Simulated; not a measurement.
## Charge state +2 of V_O in Al2O3 (R-3c)

Aim: the structure, spin and electronic states of V_O in Al2O3 (R-3c) with charge +2. The model is a cell of 80 host atoms with 1 O taken out.

Method: plane-wave PAW DFT, PBEsol; relaxation and single points of a defect supercell at fixed charge in a uniform background.

## 1. Set-up

The cell holds 79 atoms: 32 Al and 47 O. Its edges and angles: a = 9.970 Å, b = 9.970 Å, c = 9.970 Å, α = 55.3°, β = 55.3°, γ = 55.3°. It derives from Al2O3 (space group R-3c). Nearest the centre at fractional (0.625, 0.278, 0.472): Al41 at 1.81 Å, Al2 at 1.81 Å, Al53 at 1.91 Å, Al52 at 1.91 Å, O16 at 2.45 Å, O79 at 2.45 Å, O57 at 2.55 Å, O18 at 2.55 Å. The cell carries charge +2.

As a file:

```xyz
79
Lattice="4.6301 2.6732 8.4150 -4.6301 2.6732 8.4150 0.0000 -5.3464 8.4150" Properties=species:S:1:pos:R:3 pbc="T T T"
Al    0.0000    0.0000    8.1788
Al    0.0000    0.0000   10.7549
Al    0.0000    0.0000    1.8675
Al    0.0000    0.0000    4.4437
O     0.8990   -1.3366    5.2594
O     1.6070    0.1103    7.3631
O    -1.6070   -0.1103    5.2594
O     0.7080    1.4469    5.2594
O    -0.7080   -1.4469    7.3631
O    -0.8990    1.3366    7.3631
Al    0.0000   -2.6732   12.3863
Al    0.0000   -2.6732   14.9624
Al    0.0000   -2.6732    6.0750
Al    0.0000   -2.6732    8.6512
O     0.8990   -4.0098    9.4669
O     1.6070   -2.5629   11.5706
O    -1.6070   -2.7835    9.4669
O     0.7080   -1.2263    9.4669
O    -0.7080   -4.1201   11.5706
O    -0.8990   -1.3366   11.5706
Al   -2.3151    1.3366   12.3863
Al   -2.3151    1.3366   14.9624
Al   -2.3151    1.3366    6.0750
Al   -2.3151    1.3366    8.6512
O    -1.4160    0.0000    9.4669
O    -0.7080    1.4469   11.5706
O    -3.9221    1.2263    9.4669
O    -1.6070    2.7835    9.4669
O    -3.0231   -0.1103   11.5706
O    -3.2141    2.6732   11.5706
Al   -2.3151   -1.3366   16.5938
Al   -2.3151   -1.3366   19.1699
Al   -2.3151   -1.3366   10.2825
Al   -2.3151   -1.3366   12.8587
O    -1.4160   -2.6732   13.6744
O    -0.7080   -1.2263   15.7781
O    -3.9221   -1.4469   13.6744
O    -1.6070    0.1103   13.6744
O    -3.0231   -2.7835   15.7781
O    -3.2141    0.0000   15.7781
Al    2.3151    1.3366   12.3863
Al    2.3151    1.3366   14.9624
Al    2.3151    1.3366    6.0750
Al    2.3151    1.3366    8.6512
O     3.2141    0.0000    9.4669
O     3.9221    1.4469   11.5706
O     0.7080    1.2263    9.4669
O     3.0231    2.7835    9.4669
O     1.4160    2.6732   11.5706
Al    2.3151   -1.3366   16.5938
Al    2.3151   -1.3366   19.1699
Al    2.3151   -1.3366   10.2825
Al    2.3151   -1.3366   12.8587
O     3.2141   -2.6732   13.6744
O     3.9221   -1.2263   15.7781
O     0.7080   -1.4469   13.6744
O     3.0231    0.1103   13.6744
O     1.6070   -2.7835   15.7781
O     1.4160    0.0000   15.7781
Al    0.0000    2.6732   16.5938
Al    0.0000    2.6732   19.1699
Al    0.0000    2.6732   10.2825
Al    0.0000    2.6732   12.8587
O     0.8990    1.3366   13.6744
O     1.6070    2.7835   15.7781
O    -1.6070    2.5629   13.6744
O     0.7080    4.1201   13.6744
O    -0.7080    1.2263   15.7781
O    -0.8990    4.0098   15.7781
Al    0.0000    0.0000   20.8013
Al    0.0000    0.0000   23.3774
Al    0.0000    0.0000   14.4900
Al    0.0000    0.0000   17.0662
O     0.8990   -1.3366   17.8818
O     1.6070    0.1103   19.9856
O    -1.6070   -0.1103   17.8818
O     0.7080    1.4469   17.8818
O    -0.7080   -1.4469   19.9856
O    -0.8990    1.3366   19.9856
```

Known beforehand: the electronic dielectric constant, (3.29, 3.29, 3.26), and the static one, (9.66, 9.66, 11.75), from a response run on this crystal (DFPT, PBEsol) at that run's own cell.

The relaxed host is scaled by −3.0 % along all axes; the dielectric constants are those of the unstrained host.

The cell's shortest repeat is 9.3 Å.

## 2. Geometry, PBEsol

Random displacements of about 0.05 Å break the site symmetry at the start, so that the relaxation can reach a distorted minimum if there is one. Forces are taken at one point at (¼, ¼, ¼). The cell holds 2 electrons fewer than the neutral one, with a uniform background that keeps it neutral on the whole.

Input file qp2.relax/input.yaml:

```yaml
crystal:
  lattice:
    - [2.31505308, 1.33659652, 4.20749386]
    - [-2.31505308, 1.33659652, 4.20749386]
    - [0.0, -2.67319304, 4.20749386]
  atoms:
    - { symbol: Al, position: [0.6479532, 0.6479532, 0.6479532] }
    - { symbol: Al, position: [0.8520468, 0.8520468, 0.8520468] }
    - { symbol: Al, position: [0.1479532, 0.1479532, 0.1479532] }
    - { symbol: Al, position: [0.3520468, 0.3520468, 0.3520468] }
    - { symbol: O, position: [0.44416831, 0.05583169, 0.75] }
    - { symbol: O, position: [0.94416831, 0.25, 0.55583169] }
    - { symbol: O, position: [0.05583169, 0.75, 0.44416831] }
    - { symbol: O, position: [0.75, 0.44416831, 0.05583169] }
    - { symbol: O, position: [0.25, 0.55583169, 0.94416831] }
    - { symbol: O, position: [0.55583169, 0.94416831, 0.25] }
  supercell: [2, 2, 2]
  defects: [{ vacancy: 48 }]
total_charge: 2
basis:
  ecutwfc: 420
  xc_grid: 2
hamiltonian:
  xc: pbesol
  pseudopotentials: { kind: paw, paw: { folder: soft_1 }, xc_functional: pbe }
kpoints:
  mp_grid: { grid: [1, 1, 1], shift: [0.25, 0.25, 0.25] }
scf:
  occupations: { method: fixed }
  max_iter: 60
output:
  forces: true
  charged_corrections: { epsilon: [3.29, 3.29, 3.26], static_epsilon: [9.66, 9.66, 11.75] }
relax:
  f_tol: 0.02
  max_steps: 80
  random_displacement: { amplitude: 0.05, seed: 7629 }
checkpoint:
  write: "../qp2.relax.run"
  compress: false
  write_wavefunctions: true
  write_every: 100000
```

Command:

```console
dft run input.yaml --threads 4 --pin off --max-ram 7536MiB --backend cpu --events-out ev --progress --plain --runs-dir out
```

Numbers of over 12 decimals in the logs are rounded to 6 here.

The log of the run:

```text
[... repeated set-up lines and file paths are left out, and long positions are rounded to six places ...]
Engine: dft, aarch64-unknown-linux-gnu
Pseudopotentials: kind: paw
Pseudopotential: Al, paw, valence charge 3, recommended cutoff 420 eV (normal), soft_1/Al.paw
Pseudopotential: O, paw, valence charge 6, recommended cutoff 420 eV (normal), soft_1/O.paw
Functional definition: PBEsol
  exchange = pbesol_x
  correlation = pbesol_c
Crystal: 79 atoms, lattice volume = 624.922 Å³
Basis set: ecut = 420 eV, 12233 PW (Γ), exchange–correlation on 144×144×144 points (8 copies of the dense FFT grid, shifted against one another)
Bands: 267, of which v1, the nominal top of the filled ones, is band 188 counted from 1 (187 counted from 0)
Symmetry: 1 space group operations
k-points: 1
Non-local potential: Al, projectors of the file, l = 0: 2, l = 1: 2, l = 2: 1
Non-local potential: O, projectors of the file, l = 0: 2, l = 1: 2, l = 2: 1
PAW form: soft (Blöchl's): semilocal exchange-correlation on the pseudo side does not see the compensation charge
PAW frozen core: Al, regenerated for the run's functional, and the local potential with it (the file was generated under x = pbe(κ = 0.804, μ = 0.219515), c = pbe(β = 0.066725))
PAW frozen core: O, regenerated for the run's functional, and the local potential with it (the file was generated under x = pbe(κ = 0.804, μ = 0.219515), c = pbe(β = 0.066725))
PAW one-centre angular grid: Al, 110 points (default); XC on 64 Gauss nodes
PAW one-centre angular grid: O, 110 points (default); XC on 64 Gauss nodes
Initial density: superposition of atomic densities (chi_scale 0.1, normalization cell, long waves kept (reshape's long-wave potential 0.18 eV rms))
Initial wavefunctions: pseudopotential atomic-orbital guess
Functional: x = pbesol(κ = 0.804, μ = 0.123457), c = pbesol(β = 0.046)
SCF iter   1: F=—  HF=-43317.548552 eV  |F-HF|=—  |Δ(HF+E_count)|=         —  Δρ=1.45e-1  dr2=1.23e2  ethr=3.10e-3  ⟨swp⟩=4.0  Hψ=818  notcnv=0  defer=77
preconditioner: auto → Resta (q_TF=auto, 2.507 Å⁻¹)  ε∞=3.2  [insulator: Δε(μ)=4.127 eV  Ē_g=19.407 eV  n_scr=168 (ndim 8)  ℏωp=28.8 eV  f_vac=0.000  ε∞_Penn≈3.2]
SCF iter   2: F=—  HF=-43281.929403 eV  |F-HF|=—  |Δ(HF+E_count)|=    3.56e1  Δρ=4.50e-2  dr2=7.40e0  ethr=3.10e-3  ⟨swp⟩=3.0  Hψ=471  notcnv=0  defer=76
SCF iter   3: F=—  HF=-43280.015299 eV  |F-HF|=—  |Δ(HF+E_count)|=    1.91e0  Δρ=2.28e-2  dr2=1.67e0  ethr=1.97e-3  ⟨swp⟩=2.0  Hψ=278  notcnv=0  defer=76
SCF iter   4: F=—  HF=-43279.664450 eV  |F-HF|=—  |Δ(HF+E_count)|=   3.51e-1  Δρ=2.69e-3  dr2=3.61e-2  ethr=4.44e-4  ⟨swp⟩=3.0  Hψ=336  notcnv=0  defer=77
SCF iter   5: F=—  HF=-43279.664513 eV  |F-HF|=—  |Δ(HF+E_count)|=   6.34e-5  Δρ=1.42e-3  dr2=9.52e-3  ethr=9.61e-6  ⟨swp⟩=3.0  Hψ=383  notcnv=0  defer=77
SCF iter   6: F=—  HF=-43279.664126 eV  |F-HF|=—  |Δ(HF+E_count)|=   3.87e-4  Δρ=3.80e-4  dr2=7.60e-4  ethr=2.53e-6  ⟨swp⟩=2.0  Hψ=401  notcnv=0  defer=77
SCF iter   7: F=—  HF=-43279.664298 eV  |F-HF|=—  |Δ(HF+E_count)|=   1.72e-4  Δρ=2.59e-4  dr2=3.25e-4  ethr=2.02e-7  ⟨swp⟩=2.0  Hψ=381  notcnv=0  defer=77
SCF iter   8: F=—  HF=-43279.664255 eV  |F-HF|=—  |Δ(HF+E_count)|=   4.34e-5  Δρ=4.69e-5  dr2=1.41e-5  ethr=8.65e-8  ⟨swp⟩=2.0  Hψ=365  notcnv=0  defer=77
SCF iter   9: F=-43279.664257 eV  HF=-43279.664259 eV  |F-HF|=2.25e-6  |Δ(HF+E_count)|=   4.86e-6  Δρ=2.49e-5  dr2=2.98e-6  ethr=2.66e-9  ⟨swp⟩=4.0  Hψ=709  notcnv=0
SCF 1 converged in 9 iterations: F = -43279.664257 eV  dr2 = 2.98e-6
  greatest PAW one-centre occupation: 0.862 electrons in one spin orbital (limit 2), on the O atom at site 56 (counted from 0), in its partial waves of l = 0
relax step   1: F+E_penalty+E_count = -43279.66425718 eV  Δ(F+E_penalty+E_count) = +0.000e0 eV  max|allowed force component| = 3.804e0 eV/Å  Δτ_max = 0.0000 Å  (9 SCF iters, dr2 threshold 1.00e-5 eV, accepted)
[... the SCF cycles and remarks between the steps are left out from here to the last step ...]
relax step   2: F+E_penalty+E_count = -43282.34260934 eV  Δ(F+E_penalty+E_count) = -2.678e0 eV  max|allowed force component| = 2.245e0 eV/Å  Δτ_max = 0.0933 Å  (6 SCF iters, dr2 threshold 1.00e-4 eV, accepted)
relax step   3: F+E_penalty+E_count = -43283.91120636 eV  Δ(F+E_penalty+E_count) = -1.569e0 eV  max|allowed force component| = 6.980e-1 eV/Å  Δτ_max = 0.1644 Å  (6 SCF iters, dr2 threshold 1.00e-4 eV, accepted)
relax step   4: F+E_penalty+E_count = -43284.02211397 eV  Δ(F+E_penalty+E_count) = -1.109e-1 eV  max|allowed force component| = 5.452e-2 eV/Å  Δτ_max = 0.0388 Å  (5 SCF iters, dr2 threshold 4.71e-5 eV, accepted)
SCF iter   1: F=—  HF=-43284.022806 eV  |F-HF|=—  |Δ(HF+E_count)|=         —  Δρ=2.82e-4  dr2=4.57e-4  ethr=9.95e-7  ⟨swp⟩=5.0  Hψ=523  notcnv=0  defer=77
SCF iter   2: F=—  HF=-43284.022677 eV  |F-HF|=—  |Δ(HF+E_count)|=   1.29e-4  Δρ=1.35e-4  dr2=1.09e-4  ethr=1.21e-7  ⟨swp⟩=2.0  Hψ=415  notcnv=0  defer=77
SCF iter   3: F=—  HF=-43284.022641 eV  |F-HF|=—  |Δ(HF+E_count)|=   3.57e-5  Δρ=4.68e-5  dr2=9.83e-6  ethr=2.89e-8  ⟨swp⟩=2.0  Hψ=334  notcnv=0  defer=74
SCF iter   4: F=—  HF=-43284.022916 eV  |F-HF|=—  |Δ(HF+E_count)|=   2.75e-4  Δρ=1.25e-5  dr2=9.60e-7  ethr=2.62e-9  ⟨swp⟩=2.0  Hψ=364  notcnv=0  defer=74
SCF iter   5: F=-43284.022916 eV  HF=-43284.022916 eV  |F-HF|=3.93e-8  |Δ(HF+E_count)|=   7.22e-9  Δρ=3.99e-6  dr2=8.72e-8  ethr=2.66e-11  ⟨swp⟩=3.0  Hψ=1001  notcnv=0
SCF 5 converged in 5 iterations: F = -43284.022916 eV  dr2 = 8.72e-8
relax step   5: F+E_penalty+E_count = -43284.02291615 eV  Δ(F+E_penalty+E_count) = -8.022e-4 eV  max|allowed force component| = 3.741e-3 eV/Å  Δτ_max = 0.0041 Å  (5 SCF iters, accepted)
NSCF: frozen V_eff on 1 k-points
the band table was solved once a step of the walk had ended and its energy, with any forces and stress, was formed, with the checks that follow a solve (1411 applications of the Hamiltonian). They found nothing against the state; [...]
SCF converged after 5 iterations
Free energy (F): -43284.022916 eV
Harris-Foulkes:  -43284.022916 eV  (|F-HF|=3.93e-8)
Internal energy: -43284.022916 eV  (E = F + TS)
E sigma→0 (E₀):  -43284.022916 eV
Fermi energy:    8.547414 eV
--- Per-component energies (eV) ---
  E_band       = 745.960722
  E_kinetic    = 9041.990629
  E_local      = -15129.028306  (includes V_loc(G=0)·N_el)
  E_nonlocal   = 2808.477162
  E_hartree    = 5795.254046
  E_xc         = -4629.871533
  E_vxc        = -5348.785627  (∫ρ·V_xc dr)
  E_paw        = -22052.086687  (= ΣΔE_a)
  E_vpaw       = -2217.230302  (= ΣTr[D̂ρ^β])
  E_aug_tail   = 0.037366  (compensation charges beyond the density's cutoff)
  E_ewald      = -19121.066575
  E_core_change = 2.270982  (= ΣΔE_core)
  E_smearing   = -0.000000  (= −TS)
  E_closure    = 0.000000  (closes the sum)
  E_deformation_potential = 40.352597  (in the stress; not in F)
  Σ components = -43284.022916   (vs F -43284.022916, Δ=0.00e0)
--- Forces (eV/Å), atoms counted from 1 ---
  atom   1  Al     0.00018280     0.00235416     0.00184738
  atom   2  Al    -0.00129259     0.00055638     0.00063657
  [... 13 atoms left out ...]
  atom  16  O     -0.00374151    -0.00131535    -0.00027522
  [... 1 atom left out ...]
  atom  18  O      0.00042770    -0.00113244    -0.00212788
  [... 22 atoms left out ...]
  atom  41  Al     0.00121939     0.00060162    -0.00084560
  [... 3 atoms left out ...]
  atom  45  O     -0.00085892    -0.00037890     0.00032414
  [... 6 atoms left out ...]
  atom  52  Al     0.00009558     0.00302138    -0.00048737
  atom  53  Al    -0.00174865     0.00133662     0.00131287
  [... 3 atoms left out ...]
  atom  57  O      0.00030520    -0.00078676     0.00221660
  [... 6 atoms left out ...]
  atom  64  O     -0.00188912    -0.00032422     0.00001941
  [... 14 atoms left out ...]
  atom  79  O      0.00214110     0.00142682    -0.00025883
  max |Σ_I F_I| component: 4.93e-5 eV/Å
--- Charged-cell corrections in eV (Makov–Payne, q = +2.000 e, ε = [9.660, 9.660, 11.750]) ---
  F (periodic)     = -43284.022916  (uncorrected; the corrections below are reported, never added to it)
  E_corr1          = +0.943504  (monopole, q²α_M/2ε̄L, of the cell on which ε is isotropic)
  F Makov-Payne    = -43283.079412  (F + E_corr1; no measured alignment; for a localised charge, not one spread in a band: unchecked)
  no potential alignment in this run, which stands beside a crystal: run the host's input off dft write-host-input, and read the two finished runs by dft place-levels (neither reads a slab, a wire or a sheet, whose cell leaves a vacuum)
--- Band table (eV) ---
  k-point 0: bands = ["-11.1119", "-10.5436", "-10.1242", "-10.0570", [... 259 left out ...] "22.2817", "22.3227", "22.3744", "22.4241"]
--- Relaxed structure (5 steps of the walk, 5 accepted, 0 SCFs on fresh bases) ---
  F+E_penalty+E_count = -43284.02291615 eV   max|allowed force component| = 3.741e-3 eV/Å
  atoms:
    - { symbol: Al, position: [0.321437, 0.322909, 0.321740] }
    - { symbol: Al, position: [0.400403, 0.443100, 0.419609] }
    [... 13 atoms left out ...]
    - { symbol: O, position: [0.477135, 0.131125, 0.764226] }
    [... 1 atom left out ...]
    - { symbol: O, position: [0.379375, 0.225032, 0.527032] }
    [... 22 atoms left out ...]
    - { symbol: Al, position: [0.848284, 0.330454, 0.306951] }
    [... 3 atoms left out ...]
    - { symbol: O, position: [0.717788, 0.038540, 0.376142] }
    [... 6 atoms left out ...]
    - { symbol: Al, position: [0.568428, 0.056762, 0.582930] }
    - { symbol: Al, position: [0.680260, 0.167128, 0.693285] }
    [... 3 atoms left out ...]
    - { symbol: O, position: [0.869315, 0.223022, 0.525021] }
    [... 6 atoms left out ...]
    - { symbol: O, position: [0.719938, 0.521560, 0.375325] }
    [... 14 atoms left out ...]
    - { symbol: O, position: [0.771561, 0.985832, 0.618921] }
```

The job ended after 69 s (4 threads of Arm Neoverse N1, shared host; peak memory 1.3 GiB; 4.3 min of CPU time).

Step by step:

```
step  energy less that of the first step (eV)  largest force component (eV/Å)
   1                                   0.0000                          3.8038
   2                                  -2.6784                          2.2452
   3                                  -4.2469                          0.6980
   4                                  -4.3579                          0.0545
   5                                  -4.3587                          0.0037
```

The atoms that moved most (Å, from the sites as typed, ahead of the random displacement, the mean shift of all atoms taken out):

```
atom      dx      dy      dz  length
Al41   0.086   0.174   0.121   0.229
 Al2  -0.194   0.012  -0.121   0.229
Al52   0.058  -0.108  -0.111   0.165
Al53   0.065  -0.104   0.111   0.165
 O79  -0.089   0.053   0.016   0.105
 O16  -0.001   0.104  -0.016   0.105
  O7   0.064   0.037   0.064   0.098
 O25  -0.064  -0.037  -0.064   0.098
```

The largest force component ends at 0.0037 eV/Å, within the tolerance of 0.02 eV/Å. The energy fell by 4.36 eV, counted from the randomly displaced start.

The atoms nearest to the centre after the run:

```
atom  distance (Å)
Al41         2.029
 Al2         2.039
Al53         2.075
Al52         2.082
 O79         2.346
 O16         2.350
 O57         2.476
 O18         2.488
```

(Part 1 of 2 ends here.)

[Logs are printed without paths, hosts, clocks, repeated set-up lines and the standing remarks that a program may print on its own settings, such as how far it seeks lower states.]

[Hosts, paths, dates, database ids (printed as entryN), source tags and the programs' standing remarks are cut or masked in the printed files.]

[A defect's name tells the site on which it was built; relaxed atoms can leave that site.]

[For some hosts the program warned that the k-mesh of the response run may be too coarse for force constants and the static dielectric constant; such warnings are not shown here.]
